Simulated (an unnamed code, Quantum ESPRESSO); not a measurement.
# The work function of Pd(110), 7 layers, level by level, part 2 of 2

Aim: the work function of each face of Pd(110), 7 layers, and how it moves with functional, pseudopotentials and boundary condition.

Quantum ESPRESSO 7.5; plane-wave DFT, PBE, GBRV ultrasoft pseudopotentials; geometry and cross-check by the unnamed code with PAW datasets.

So far. Step 13 (Potential by pp.x): The upper face goes from 4.916 eV (PBE, GBRV) to 5.313 eV, a change of +0.397 eV.

## Step 15: Ground state, with smearing = mp, degauss = 0.03, mixing_mode = plain and mixing_beta = 0.7 and more

How much does a setting matter? One run is repeated with a change.

Level of this step: plane-wave DFT, PBE, GBRV ultrasoft pseudopotentials (Quantum ESPRESSO 7.5).

scf.w0.in reads:

```
&control
  prefix = 'scf.w0'
  outdir = './out'
  pseudo_dir = './pseudo'
  calculation = 'scf'
  tprnfor = .true.
/
&system
  ibrav = 0
  nat = 7
  ntyp = 1
  ecutwfc = 40
  ecutrho = 200
  occupations = 'smearing'
  smearing = 'mp'
  degauss = 0.03
/
&electrons
  conv_thr = 1e-07
  mixing_beta = 0.7
  electron_maxstep = 60
  mixing_mode = 'plain'
/
ATOMIC_SPECIES
  Pd  106.4200  pd_pbe_v1.4.uspp.F.UPF
CELL_PARAMETERS angstrom
  3.89000000000000 0.00000000000000 0.00000000000000
  0.00000000000000 2.75064537880000 0.00000000000000
  0.00000000000000 0.00000000000000 24.25193613640000
ATOMIC_POSITIONS crystal
  Pd  0.000000000000 0.000000000000 0.328946038660
  Pd  0.500000000000 0.500000000000 0.382791062723
  Pd  0.000000000000 0.000000000000 0.443290190000
  Pd  0.500000000000 0.500000000000 0.500000000000
  Pd  0.000000000000 0.000000000000 0.556709810000
  Pd  0.500000000000 0.500000000000 0.617208935576
  Pd  0.000000000000 0.000000000000 0.671053995934
K_POINTS automatic
  8 10 1 0 0 0
```

Run with:

```sh
$ OMP_NUM_THREADS=1 mpirun -n 4 pw.x -nk 4 -in scf.w0.in > scf.w0.out
```

Beside the run it was changed from:

```
        quantity   this run  unchanged run  difference
free energy (eV)  -18922.26      -18922.17      -0.088
  SCF iterations         19             15
```

The free energy moves by -13 meV an atom.

The free energy holds the smearing's entropy term, so it moves with degauss by construction.

## Step 16: Potential by pp.x

The follow-up step for that run.

scf.w0.pot.in reads:

```
&inputpp
  prefix = 'scf.w0'
  outdir = './out'
  filplot = 'scf.w0.pot.dat'
  plot_num = 11
/
```

Run with:

```sh
$ OMP_NUM_THREADS=1 mpirun -n 4 pp.x -in scf.w0.pot.in > scf.w0.pot.out
```

Beside the run it was changed from:

```
                                                                  quantity  this run  unchanged run  difference
                                      work function of the upper face (eV)     4.888          4.916      -0.028
                                      work function of the lower face (eV)     4.888          4.916      -0.028
   upper vacuum line continued to the top atoms, over the Fermi level (eV)     4.888          4.916      -0.028
lower vacuum line continued to the bottom atoms, over the Fermi level (eV)     4.888          4.916      -0.028
```

Levels move by up to 28 meV, a modest change.

## Step 17: Ground state, with ISMEAR = 400

One more run, with a changed input.

scf.bad.in reads:

```
&control
  prefix = 'scf.bad'
  outdir = './out'
  pseudo_dir = './pseudo'
  calculation = 'scf'
  tprnfor = .true.
/
&system
  ibrav = 0
  nat = 7
  ntyp = 1
  ecutwfc = 40
  ecutrho = 200
  occupations = 'smearing'
  smearing = 'mv'
  degauss = 0.02
  ISMEAR = 400
/
&electrons
  conv_thr = 1e-07
  mixing_beta = 0.4
  electron_maxstep = 60
  mixing_mode = 'local-TF'
/
ATOMIC_SPECIES
  Pd  106.4200  pd_pbe_v1.4.uspp.F.UPF
CELL_PARAMETERS angstrom
  3.89000000000000 0.00000000000000 0.00000000000000
  0.00000000000000 2.75064537880000 0.00000000000000
  0.00000000000000 0.00000000000000 24.25193613640000
ATOMIC_POSITIONS crystal
  Pd  0.000000000000 0.000000000000 0.328946038660
  Pd  0.500000000000 0.500000000000 0.382791062723
  Pd  0.000000000000 0.000000000000 0.443290190000
  Pd  0.500000000000 0.500000000000 0.500000000000
  Pd  0.000000000000 0.000000000000 0.556709810000
  Pd  0.500000000000 0.500000000000 0.617208935576
  Pd  0.000000000000 0.000000000000 0.671053995934
K_POINTS automatic
  8 10 1 0 0 0
```

Run with:

```sh
$ OMP_NUM_THREADS=1 mpirun -n 4 pw.x -nk 4 -in scf.bad.in > scf.bad.out
```

The input was rejected at the start.

The program's message: “Error in routine  read_namelists (1): bad line in namelist &system: "  ISMEAR = 400" (error could be in the previous line)”

The change that led to it: system.ISMEAR = 400.

The message: “read_namelists (1): bad line in namelist &system: " ISMEAR = 400" (error could be in the previous line)”. The key belongs to another program and has no place in any namelist here; the line has to go.

## Step 18: By hand

In the first self-consistent run, on its own zero, the Fermi level is 4.483 eV and the upper vacuum level 9.399 eV: φ = 9.399 − (4.483) = 4.916 eV.

## Step 19: Summary of results

| Quantity | Value |
| --- | --- |
| work function of the upper face, PBE, GBRV | 4.92 eV |
| work function of the lower face, PBE, GBRV | 4.92 eV |
| upper face by ESM | 4.91 eV |
| upper face by the unnamed code | 4.88 eV |

At the first level (PBE, GBRV ultrasoft) the work function comes to 4.92 eV on both faces. ESM differs from the periodic treatment by -4 meV on the upper face and -4 meV on the lower. Over the levels tried the upper face spans 4.88 eV (unnamed-code PBE PAW, sawtooth) to 5.31 eV (QE LDA PseudoDojo norm-conserving, periodic). Quantum ESPRESSO and the unnamed code give 4.92 and 4.88 eV for the upper face, which agree. The unnamed code ran with Fermi-Dirac smearing of 0.1 eV against cold smearing of 0.02 Ry, which alone can move a level by some tens of meV. With 8×10 points and so few layers the values hold to some 0.05 to 0.1 eV. The slab is cut at a tabulated measured bulk lattice constant, given to two decimals. A file of the PseudoDojo norm-conserving set has a known flaw or wants a higher cutoff, so those values deserve less trust.

Computed beside measured:

```
                             quantity  measured      QE PBE GBRV  QE PBE GBRV, ESM bc1     QE PW91 GBRV  QE LDA PseudoDojo  unnamed PBE PAW
work function (clean (110) face) (eV)      5.07  4.92 (-0.15 eV)       4.91 (-0.16 eV)  4.97 (-0.10 eV)    5.31 (+0.24 eV)  4.88 (-0.19 eV)
```

Measured values from arxiv:1902.07811 (2019).

Verdict: For the work function, of the levels listed nearest comes QE PW91 GBRV (-0.10 eV, good agreement) and farthest QE LDA PseudoDojo (+0.24 eV, fair agreement). The grades are ours: good and fair within 3 and 7 % for the work function. Other measurements of the same face can differ from the value quoted by 0.1 to 0.2 eV.

[Logs are printed without paths, hosts, clocks, repeated set-up lines and the standing remarks that a program may print on its own settings, such as how far it seeks lower states.]

[Hosts, paths, dates, database ids (printed as entryN), source tags and the programs' standing remarks are cut or masked in the printed files.]

[Maps of the electrostatic potential energy from the unnamed code leave out the sawtooth potential of an applied field or a dipole correction, so their vacuum need not be flat; planar profiles and work functions include it.]
